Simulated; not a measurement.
# The substitutional impurity Rb_Al in AlN (F-43m) at charge +1

Wanted: the geometry of Rb_Al at charge +1 in AlN (F-43m), and the states that it brings. We take a cell of 54 host atoms with 1 Al taken out and 1 Rb put in.

Program: an electronic-structure code. Level of theory: plane-wave PAW DFT, r2SCAN; relaxation and single points of a defect supercell at fixed charge in a uniform background. Results are calculated unless marked as measured.

### 1. The structure

The cell holds 54 atoms: 26 Al, 27 N and 1 Rb. Cell: a = 9.269 Å, b = 9.269 Å, c = 9.269 Å, α = 60.0°, β = 60.0°, γ = 60.0°. It derives from AlN (space group F-43m). Nearest the centre at fractional (0.333, 0.667, 0.667): Rb35 at 0.00 Å, N34 at 1.89 Å, N30 at 1.89 Å, N18 at 1.89 Å, N36 at 1.89 Å, Al23 at 3.09 Å, Al31 at 3.09 Å, Al5 at 3.09 Å. The cell carries charge +1.

Structure file:

```xyz
54
Lattice="0.0000 6.5542 6.5542 6.5542 0.0000 6.5542 6.5542 6.5542 0.0000" Properties=species:S:1:pos:R:3 pbc="T T T"
Al    0.0000    0.0000    0.0000
N     1.0924    1.0924    1.0924
Al    2.1847    2.1847    0.0000
N     3.2771    3.2771    1.0924
Al    4.3695    4.3695    0.0000
N     5.4618    5.4618    1.0924
Al    2.1847    0.0000    2.1847
N     3.2771    1.0924    3.2771
Al    4.3695    2.1847    2.1847
N     5.4618    3.2771    3.2771
Al    6.5542    4.3695    2.1847
N     7.6466    5.4618    3.2771
Al    4.3695    0.0000    4.3695
N     5.4618    1.0924    5.4618
Al    6.5542    2.1847    4.3695
N     7.6466    3.2771    5.4618
Al    8.7389    4.3695    4.3695
N     9.8313    5.4618    5.4618
Al    0.0000    2.1847    2.1847
N     1.0924    3.2771    3.2771
Al    2.1847    4.3695    2.1847
N     3.2771    5.4618    3.2771
Al    4.3695    6.5542    2.1847
N     5.4618    7.6466    3.2771
Al    2.1847    2.1847    4.3695
N     3.2771    3.2771    5.4618
Al    4.3695    4.3695    4.3695
N     5.4618    5.4618    5.4618
Al    6.5542    6.5542    4.3695
N     7.6466    7.6466    5.4618
Al    4.3695    2.1847    6.5542
N     5.4618    3.2771    7.6466
Al    6.5542    4.3695    6.5542
N     7.6466    5.4618    7.6466
Rb    8.7389    6.5542    6.5542
N     9.8313    7.6466    7.6466
Al    0.0000    4.3695    4.3695
N     1.0924    5.4618    5.4618
Al    2.1847    6.5542    4.3695
N     3.2771    7.6466    5.4618
Al    4.3695    8.7389    4.3695
N     5.4618    9.8313    5.4618
Al    2.1847    4.3695    6.5542
N     3.2771    5.4618    7.6466
Al    4.3695    6.5542    6.5542
N     5.4618    7.6466    7.6466
Al    6.5542    8.7389    6.5542
N     7.6466    9.8313    7.6466
Al    4.3695    4.3695    8.7389
N     5.4618    5.4618    9.8313
Al    6.5542    6.5542    8.7389
N     7.6466    7.6466    9.8313
Al    8.7389    8.7389    8.7389
N     9.8313    9.8313    9.8313
```

Known beforehand: the electronic dielectric constant, 4.64, and the static one, 8.51, computed on the host (DFPT, PBEsol, on the r2SCAN cell), and a cell off the functional's own equilibrium shifts the ionic part.

The cell's shortest repeat is 9.3 Å.

Spin is on, and the cell's moment is fixed at 1 μB.

### 2. Relaxation, r2SCAN

Random displacements of about 0.05 Å break the site symmetry at the start, so that the relaxation can reach a distorted minimum if there is one. Forces are taken at one point at (¼, ¼, ¼). The cell holds 1 electron fewer than the neutral one, with a uniform background that keeps it neutral on the whole. The electron count is odd, so at least one spin is unpaired; this run locks the moment at 1 μB.

qp1_M1.relax/input.yaml reads:

```yaml
crystal:
  lattice:
    - [0.0, 6.55418986, 6.55418986]
    - [6.55418986, 0.0, 6.55418986]
    - [6.55418986, 6.55418986, 0.0]
  atoms:
    - { symbol: Al, position: [0.0, 0.0, 0.0] }
    - { symbol: "N", position: [0.08333333, 0.08333333, 0.08333333] }
    - { symbol: Al, position: [0.0, 0.0, 0.33333333] }
    - { symbol: "N", position: [0.08333333, 0.08333333, 0.41666667] }
    - { symbol: Al, position: [0.0, 0.0, 0.66666667] }
    - { symbol: "N", position: [0.08333333, 0.08333333, 0.75] }
    - { symbol: Al, position: [0.0, 0.33333333, 0.0] }
    - { symbol: "N", position: [0.08333333, 0.41666667, 0.08333333] }
    - { symbol: Al, position: [0.0, 0.33333333, 0.33333333] }
    - { symbol: "N", position: [0.08333333, 0.41666667, 0.41666667] }
    - { symbol: Al, position: [0.0, 0.33333333, 0.66666667] }
    - { symbol: "N", position: [0.08333333, 0.41666667, 0.75] }
    - { symbol: Al, position: [0.0, 0.66666667, 0.0] }
    - { symbol: "N", position: [0.08333333, 0.75, 0.08333333] }
    - { symbol: Al, position: [0.0, 0.66666667, 0.33333333] }
    - { symbol: "N", position: [0.08333333, 0.75, 0.41666667] }
    - { symbol: Al, position: [0.0, 0.66666667, 0.66666667] }
    - { symbol: "N", position: [0.08333333, 0.75, 0.75] }
    - { symbol: Al, position: [0.33333333, 0.0, 0.0] }
    - { symbol: "N", position: [0.41666667, 0.08333333, 0.08333333] }
    - { symbol: Al, position: [0.33333333, 0.0, 0.33333333] }
    - { symbol: "N", position: [0.41666667, 0.08333333, 0.41666667] }
    - { symbol: Al, position: [0.33333333, 0.0, 0.66666667] }
    - { symbol: "N", position: [0.41666667, 0.08333333, 0.75] }
    - { symbol: Al, position: [0.33333333, 0.33333333, 0.0] }
    - { symbol: "N", position: [0.41666667, 0.41666667, 0.08333333] }
    - { symbol: Al, position: [0.33333333, 0.33333333, 0.33333333] }
    - { symbol: "N", position: [0.41666667, 0.41666667, 0.41666667] }
    - { symbol: Al, position: [0.33333333, 0.33333333, 0.66666667] }
    - { symbol: "N", position: [0.41666667, 0.41666667, 0.75] }
    - { symbol: Al, position: [0.33333333, 0.66666667, 0.0] }
    - { symbol: "N", position: [0.41666667, 0.75, 0.08333333] }
    - { symbol: Al, position: [0.33333333, 0.66666667, 0.33333333] }
    - { symbol: "N", position: [0.41666667, 0.75, 0.41666667] }
    - { symbol: Rb, position: [0.33333333, 0.66666667, 0.66666667] }
    - { symbol: "N", position: [0.41666667, 0.75, 0.75] }
    - { symbol: Al, position: [0.66666667, 0.0, 0.0] }
    - { symbol: "N", position: [0.75, 0.08333333, 0.08333333] }
    - { symbol: Al, position: [0.66666667, 0.0, 0.33333333] }
    - { symbol: "N", position: [0.75, 0.08333333, 0.41666667] }
    - { symbol: Al, position: [0.66666667, 0.0, 0.66666667] }
    - { symbol: "N", position: [0.75, 0.08333333, 0.75] }
    - { symbol: Al, position: [0.66666667, 0.33333333, 0.0] }
    - { symbol: "N", position: [0.75, 0.41666667, 0.08333333] }
    - { symbol: Al, position: [0.66666667, 0.33333333, 0.33333333] }
    - { symbol: "N", position: [0.75, 0.41666667, 0.41666667] }
    - { symbol: Al, position: [0.66666667, 0.33333333, 0.66666667] }
    - { symbol: "N", position: [0.75, 0.41666667, 0.75] }
    - { symbol: Al, position: [0.66666667, 0.66666667, 0.0] }
    - { symbol: "N", position: [0.75, 0.75, 0.08333333] }
    - { symbol: Al, position: [0.66666667, 0.66666667, 0.33333333] }
    - { symbol: "N", position: [0.75, 0.75, 0.41666667] }
    - { symbol: Al, position: [0.66666667, 0.66666667, 0.66666667] }
    - { symbol: "N", position: [0.75, 0.75, 0.75] }
  host:
    repeats: [3, 3, 3]
    atoms:
      - { symbol: Al, position: [0.0, 0.0, 0.0] }
      - { symbol: "N", position: [0.25, 0.25, 0.25] }
total_charge: 1
basis:
  ecutwfc: 500
  xc_grid: 2
hamiltonian:
  xc: r2scan
  pseudopotentials: { kind: paw, paw: { folder: soft_1 } }
kpoints:
  mp_grid: { grid: [1, 1, 1], shift: [0.25, 0.25, 0.25] }
magnetization:
  spin_polarized: true
  initial_magnetization: 1
  spin_locking: { lock_magnetization: hard }
scf:
  occupations: { method: fixed }
  max_iter: 80
output:
  forces: true
  charged_corrections:
    epsilon: 4.64
    static_epsilon: 8.51
    defect_position: [0.333333, 0.666667, 0.666667]
relax:
  f_tol: 0.02
  max_steps: 80
  random_displacement: { amplitude: 0.05, seed: 6614 }
checkpoint:
  write: "../qp1_M1.relax.run"
  compress: false
  write_wavefunctions: true
  write_every: 100000
```

Command:

```sh
$ dft run input.yaml --threads 4 --pin off --max-ram 7536MiB --backend cpu --events-out ev --progress --plain --runs-dir out
```

Numbers of over 12 decimals in the logs are rounded to 6 here.

Log:

```text
[... repeated set-up lines and file paths are left out, and long positions are rounded to six places ...]
Warning: This run holds its total moment fixed (magnetization.spin_locking.lock_magnetization: hard) and mixes its density by anderson or broyden (scf.mixing.algorithm, typed or taken by auto). [...]
Engine: dft, aarch64-unknown-linux-gnu
Pseudopotentials: kind: paw
Pseudopotential: Al, paw, valence charge 3, recommended cutoff 500 eV (meta_gga), soft_1/Al.paw
Pseudopotential: N, paw, valence charge 5, recommended cutoff 500 eV (meta_gga), soft_1/N.paw
Pseudopotential: Rb, paw, valence charge 9, recommended cutoff 500 eV (meta_gga), soft_1/Rb.paw
Functional definition: r2SCAN
  parameter k0 = 0.174
  parameter k1 = 0.065
  parameter a1 = 4.9479
  exchange = r2scan_x(k0 = k0, k1 = k1, a1 = a1)
  correlation = r2scan_c
Crystal: 54 atoms, lattice volume = 563.102 Å³
Basis set: ecut = 500 eV, 14331 PW (Γ), exchange–correlation on 144×144×144 points (8 copies of the dense FFT grid, shifted against one another)
Bands: 165, of which v1, the nominal top of the filled ones, is band 111 counted from 1 (110 counted from 0)
Symmetry: 1 space group operations
k-points: 1
Non-local potential: Al, projectors of the file, l = 0: 2, l = 1: 2, l = 2: 1
Non-local potential: N, projectors of the file, l = 0: 2, l = 1: 2, l = 2: 1
Non-local potential: Rb, projectors of the file, l = 0: 3, l = 1: 2, l = 2: 2
PAW form: soft (Blöchl's): semilocal exchange-correlation on the pseudo side does not see the compensation charge
PAW frozen core: Al, regenerated for the run's functional (the file was generated under x = pbe(κ = 0.804, μ = 0.219515), c = pbe(β = 0.066725))
PAW frozen core: N, regenerated for the run's functional (the file was generated under x = pbe(κ = 0.804, μ = 0.219515), c = pbe(β = 0.066725))
PAW frozen core: Rb, regenerated for the run's functional (the file was generated under x = pbe(κ = 0.804, μ = 0.219515), c = pbe(β = 0.066725))
PAW one-centre angular grid: Al, 302 points (default); XC on 160 Gauss nodes
PAW one-centre angular grid: N, 302 points (default); XC on 160 Gauss nodes
PAW one-centre angular grid: Rb, 302 points (default); XC on 160 Gauss nodes
Initial density: superposition of atomic densities (chi_scale 0.1, normalization cell, long waves kept (reshape's long-wave potential 0.11 eV rms))
Starting moments: Σ|m| = 1 μB on 54 of 54 sites
Initial wavefunctions: pseudopotential atomic-orbital guess
Functional: x = r2scan, c = r2scan; τ floored in thin density (d = 2e-4 eV/Å³)
SCF iter   1: F=—  HF=-27823.043350 eV  |F-HF|=—  |Δ(HF+E_count)|=         —  Δρ=6.95e-2 (↑6.95e-2 ↓6.88e-2)  dr2=1.33e2  dr2_τ=3.72e0  dr2_m=2.48e-1  M=1.000 μB ∫|m|=1.010 μB  β_m=1.20  ethr=3.10e-3  ⟨swp⟩=4.0  Hψ=1138  notcnv=0  defer=104
preconditioner: auto → Resta (q_TF=auto, 2.334 Å⁻¹)  ε∞=3.3  [insulator: Δε(μ)=0.083 eV  Ē_g=15.269 eV  n_scr=112 (ndim 8)  ℏωp=23.2 eV  f_vac=0.000  ε∞_Penn≈3.3]
spin=Collinear: Resta preconditioning applied to the charge; magnetization (m = ρ↑ − ρ↓) channel mixes plain (no charge-response kernel on spin).
SCF iter   2: F=—  HF=-27796.884275 eV  |F-HF|=—  |Δ(HF+E_count)|=    2.62e1  Δρ=3.80e-2 (↑3.80e-2 ↓3.62e-2)  dr2=3.87e1  dr2_τ=3.46e-1  dr2_m=1.81e-1  M=1.000 μB ∫|m|=1.840 μB  β_m=1.20  ethr=3.10e-3  ⟨swp⟩=3.0  Hψ=576  notcnv=0  defer=105  κ⁻¹=1.0e0(r=1)
SCF iter   3: F=—  HF=-27792.386043 eV  |F-HF|=—  |Δ(HF+E_count)|=    4.50e0  Δρ=2.00e-2 (↑2.00e-2 ↓1.96e-2)  dr2=6.92e0  dr2_τ=1.85e-1  dr2_m=3.64e-2  M=1.000 μB ∫|m|=2.427 μB  β_m=1.20  ethr=3.10e-3  ⟨swp⟩=3.0  Hψ=524  notcnv=0  defer=102  κ⁻¹=2.5e-1(r=2)
SCF iter   4: F=—  HF=-27792.785742 eV  |F-HF|=—  |Δ(HF+E_count)|=   4.00e-1  Δρ=1.39e-2 (↑1.38e-2 ↓1.39e-2)  dr2=2.35e0  dr2_τ=3.70e-2  dr2_m=7.71e-3  M=1.000 μB ∫|m|=2.647 μB  β_m=1.20  ethr=3.10e-3  ⟨swp⟩=2.5  Hψ=402  notcnv=0  defer=104  κ⁻¹=2.5e-2(r=3)
SCF iter   5: F=—  HF=-27793.060586 eV  |F-HF|=—  |Δ(HF+E_count)|=   2.75e-1  Δρ=7.96e-3 (↑7.96e-3 ↓7.77e-3)  dr2=7.27e-1  dr2_τ=1.19e-2  dr2_m=3.20e-3  M=1.000 μB ∫|m|=2.731 μB  β_m=1.20  ethr=1.06e-3  ⟨swp⟩=2.0  Hψ=236  notcnv=0  defer=105  κ⁻¹=5.7e-3(r=4)
SCF iter   6: F=—  HF=-27793.154176 eV  |F-HF|=—  |Δ(HF+E_count)|=   9.36e-2  Δρ=2.05e-3 (↑1.61e-3 ↓2.05e-3)  dr2=5.81e-2  dr2_τ=1.00e-3  dr2_m=3.56e-3  M=1.000 μB ∫|m|=2.752 μB  β_m=1.20  ethr=3.29e-4  ⟨swp⟩=2.0  Hψ=406  notcnv=0  defer=104  κ⁻¹=6.1e-4(r=5)
SCF iter   7: F=—  HF=-27793.164708 eV  |F-HF|=—  |Δ(HF+E_count)|=   1.05e-2  Δρ=1.17e-3 (↑1.03e-3 ↓1.17e-3)  dr2=1.80e-2  dr2_τ=2.70e-4  dr2_m=1.24e-3  M=1.000 μB ∫|m|=2.745 μB  β_m=1.20  ethr=2.63e-5  ⟨swp⟩=3.0  Hψ=517  notcnv=0  defer=105  κ⁻¹=1.8e-4(r=6)
SCF iter   8: F=—  HF=-27793.171493 eV  |F-HF|=—  |Δ(HF+E_count)|=   6.79e-3  Δρ=7.78e-4 (↑7.78e-4 ↓6.17e-4)  dr2=5.95e-3  dr2_τ=9.52e-5  dr2_m=4.77e-4  M=1.000 μB ∫|m|=2.722 μB  β_m=1.20  ethr=8.16e-6  ⟨swp⟩=3.0  Hψ=461  notcnv=0  defer=105  κ⁻¹=2.1e-5(r=7)
SCF iter   9: F=—  HF=-27793.175213 eV  |F-HF|=—  |Δ(HF+E_count)|=   3.72e-3  Δρ=6.00e-4 (↑3.84e-4 ↓6.00e-4)  dr2=4.28e-3  dr2_τ=6.46e-5  dr2_m=3.60e-4  M=1.000 μB ∫|m|=2.707 μB  β_m=1.20  ethr=2.69e-6  ⟨swp⟩=3.0  Hψ=460  notcnv=0  defer=105  κ⁻¹=1.0e-5(r=8)
[...]
relax step  17: F+E_penalty+E_count = -27800.48657619 eV  Δ(F+E_penalty+E_count) = -7.272e-5 eV  max|allowed force component| = 1.484e-2 eV/Å  Δτ_max = 0.0076 Å  (8 SCF iters, accepted)
NSCF: frozen V_eff on 1 k-points
the band table was solved once a step of the walk had ended and its energy, with any forces and stress, was formed, with the checks that follow a solve (1907 applications of the Hamiltonian). They found nothing against the state; [...]
iter 1 solved again at ethr=3.28e-11 eV; its pass at ethr=3.10e-3 eV (dr2=7.24e-8 eV) is discarded
SCF iter   1: F=—  HF=-27800.486576 eV  |F-HF|=—  |Δ(HF+E_count)|=         —  Δρ=2.29e-6 (↑2.29e-6 ↓2.20e-6)  dr2=7.23e-8  dr2_τ=1.04e-9  dr2_m=8.61e-10  M=1.000 μB ∫|m|=3.010 μB  β_m=1.20  ethr=3.28e-11  ⟨swp⟩=1.0  Hψ=918  notcnv=0
SCF iter   2: F=-27800.486576 eV  HF=-27800.486576 eV  |F-HF|=1.47e-8  |Δ(HF+E_count)|=   1.37e-8  Δρ=1.59e-6 (↑1.59e-6 ↓1.58e-6)  dr2=3.69e-8  dr2_τ=4.32e-10  dr2_m=3.23e-11  M=1.000 μB ∫|m|=3.010 μB  ethr=3.27e-11  ⟨swp⟩=3.0  Hψ=779  notcnv=0
SCF 18 converged in 2 iterations: F = -27800.486576 eV  dr2 = 3.69e-8
NSCF: frozen V_eff on 1 k-points
the band table was solved once a step of the walk had ended and its energy, with any forces and stress, was formed, with the checks that follow a solve (1270 applications of the Hamiltonian). They found nothing against the state; [...]
SCF converged after 2 iterations
Stability not checked: this state was not tested for a lower state beside it, because the mixer in use, unlike msr1, does not test its closes by its own steps (another_mixer; see scf.mixing.algorithm and scf.lower_state_search)
Magnetization: 1.0000 μB (111.0000 up, 110.0000 down)
Absolute magnetization: 3.0131 μB (∫|ρ↑−ρ↓|, with the PAW one-centre terms)
Spin contamination: 0.9833 ħ² per cell (⟨S²⟩ above its minimum at these occupations)
Per-site moments (μB) at R_I (Å): [(5.722546637264179e-5, 0.778506), (0.000320684, 0.778787), (-1.0116266459568836e-5, 0.778787), [... 51 left out ...]
Free energy (F): -27800.486576 eV
Harris-Foulkes:  -27800.486576 eV  (|F-HF|=1.47e-8)
Internal energy: -27800.486576 eV  (E = F + TS)
E sigma→0 (E₀):  -27800.486576 eV
Fermi energy:    8.011237 (↑ 7.801423, ↓ 8.011237) eV
--- Per-component energies (eV) ---
  E_band       = 307.282422
  E_kinetic    = 4428.458388
  E_local      = -6026.532325  (includes V_loc(G=0)·N_el)
  E_nonlocal   = 1362.078886
  E_hartree    = 2179.223714
  E_xc         = -2677.725576
  E_vxc        = -3283.967426  (∫ρ·V_xc dr)
  E_paw        = -18501.568159  (= ΣΔE_a)
  E_vpaw       = -705.728811  (= ΣTr[D̂ρ^β])
  E_aug_tail   = -0.000186  (compensation charges beyond the density's cutoff)
  E_vtau       = 174.526635  (kinetic-family band-sum trace: ∫τ·v_τ [+ j·A + Jᵃ·Aᵃ] dr)
  E_ewald      = -8561.913329
  E_core_change = -2.507988  (= ΣΔE_core)
  E_smearing   = -0.000000  (= −TS)
  E_closure    = -0.000000  (closes the sum)
  E_deformation_potential = 17.613179  (in the stress; not in F)
  Σ components = -27800.486576   (vs F -27800.486576, Δ=0.00e0)
--- Forces (eV/Å), atoms counted from 1 ---
  atom   1  Al    -0.00055597    -0.00646909     0.00237307
  atom   2  N     -0.00030425    -0.00131231     0.00236778
  [... 2 atoms left out ...]
  atom   5  Al     0.00636667    -0.00584458     0.01308695
  [... 7 atoms left out ...]
  atom  13  Al     0.00362039    -0.00281198     0.00034044
  [... 4 atoms left out ...]
  atom  18  N      0.00000437     0.00072361    -0.00963457
  [... 4 atoms left out ...]
  atom  23  Al     0.00006496    -0.01358122     0.00648807
  [... 6 atoms left out ...]
  atom  30  N     -0.00237017     0.00548611    -0.00442023
  atom  31  Al     0.00597304     0.00383625    -0.00162337
  [... 2 atoms left out ...]
  atom  34  N     -0.00396113     0.00203085     0.00430571
  atom  35  Rb     0.00133432    -0.01406312     0.01562355
  atom  36  N      0.00232874     0.00170165     0.00341290
  [... 16 atoms left out ...]
  atom  53  Al    -0.00764622    -0.00159983     0.00686630
  [... 1 atom left out ...]
  max |Σ_I F_I| component: 4.07e-2 eV/Å
--- Charged-cell corrections in eV (Makov–Payne, q = +1.000 e, ε = 8.510) ---
  F (periodic)     = -27800.486576  (uncorrected; the corrections below are reported, never added to it)
  E_corr1          = +0.295917  (monopole, q²α_M/2εL)
  F Makov-Payne    = -27800.190659  (F + E_corr1; no measured alignment; for a localised charge, not one spread in a band: unchecked)
  no potential alignment in this run, which stands beside a crystal: run the host's input off dft write-host-input, and read the two finished runs by dft place-levels (neither reads a slab, a wire or a sheet, whose cell leaves a vacuum)
--- Band table (eV) ---
  k-point 0 ↑: bands = ["-18.8828", "-8.7732", "-8.2893", "-7.9368", [... 157 left out ...] "18.4739", "18.7104", "18.7308", "18.7545"]
  k-point 0 ↓: bands = ["-18.8194", "-8.7254", "-8.2133", "-7.8657", [... 157 left out ...] "18.4937", "18.7172", "18.7513", "18.7770"]
--- Relaxed structure (17 steps of the walk, 13 accepted, 0 SCFs on fresh bases) ---
  F+E_penalty+E_count = -27800.48657619 eV   max|allowed force component| = 1.484e-2 eV/Å
  atoms:
    - { symbol: Al, position: [0.000462, -0.001021, 0.000457] }
    - { symbol: N, position: [0.084580, 0.081943, 0.083781] }
    [... 2 atoms left out ...]
    - { symbol: Al, position: [-0.009202, 0.011632, 0.665700] }
    [... 7 atoms left out ...]
    - { symbol: Al, position: [-0.006757, 0.662747, 0.011676] }
    [... 4 atoms left out ...]
    - { symbol: N, position: [0.017190, 0.771735, 0.773672] }
    [... 4 atoms left out ...]
    - { symbol: Al, position: [0.332368, 0.011365, 0.664907] }
    [... 6 atoms left out ...]
    - { symbol: N, position: [0.433091, 0.373542, 0.763322] }
    - { symbol: Al, position: [0.332966, 0.662459, 0.010538] }
    [... 2 atoms left out ...]
    - { symbol: N, position: [0.441832, 0.769842, 0.350095] }
    - { symbol: Rb, position: [0.323178, 0.689135, 0.655727] }
    - { symbol: N, position: [0.438195, 0.770134, 0.770687] }
    [... 16 atoms left out ...]
    - { symbol: Al, position: [0.678085, 0.662310, 0.665509] }
    [... 1 atom left out ...]
```

The job ended after 4.8 min (4 threads of Arm Neoverse V2, shared host; peak memory 1.8 GiB; 19 min of CPU time).

Step by step:

```tsv
step	energy less that of the first step (eV)	largest force component (eV/Å)
1	0.0000	4.6847
2	-5.1716	2.5485
3	-7.1619	0.5595
4	-7.1494	1.0171
5	-7.2945	0.0688
6	-7.2963	0.0596
7	-7.2953	0.0955
8	-7.2973	0.0220
9	-7.2979	0.0353
10	-7.2967	0.1255
11	-7.2999	0.0563
12	-7.3019	0.0753
13	-7.3006	0.1488
14	-7.3050	0.0559
15	-7.3060	0.0467
16	-7.3071	0.0217
17	-7.3071	0.0148
```

Relaxation steps 4, 7, 10, 13 were tried and not accepted.

The atoms that moved most (Å, from the sites as typed, ahead of the random displacement, the mean shift of all atoms taken out):

```tsv
atom	dx	dy	dz	length
N18	0.301	-0.280	-0.295	0.506
N34	-0.303	-0.273	0.291	0.501
N36	0.271	0.275	0.269	0.470
N30	-0.192	0.193	-0.179	0.326
Rb35	0.079	-0.140	0.077	0.178
Al51	-0.077	0.041	0.053	0.102
Al21	0.012	-0.070	0.073	0.102
Al5	0.073	-0.069	0.012	0.101
```

The largest force component ends at 0.0148 eV/Å, within the tolerance of 0.02 eV/Å. The energy fell by 7.31 eV, counted from the randomly displaced start.

Neighbours of Rb35 at the end:

```tsv
atom	distance (Å)
N34	2.320
N18	2.322
N36	2.361
N30	2.389
Al5	3.036
Al21	3.039
Al23	3.074
Al17	3.141
Al33	3.146
Al13	3.186
Al51	3.191
```

[end of part 1 of 2]

[Logs are printed without paths, hosts, clocks, repeated set-up lines and the standing remarks that a program may print on its own settings, such as how far it seeks lower states.]

[Hosts, paths, dates, database ids (printed as entryN), source tags and the programs' standing remarks are cut or masked in the printed files.]

[A defect's name tells the site on which it was built; relaxed atoms can leave that site.]

[For some hosts the program warned that the k-mesh of the response run may be too coarse for force constants and the static dielectric constant; such warnings are not shown here.]
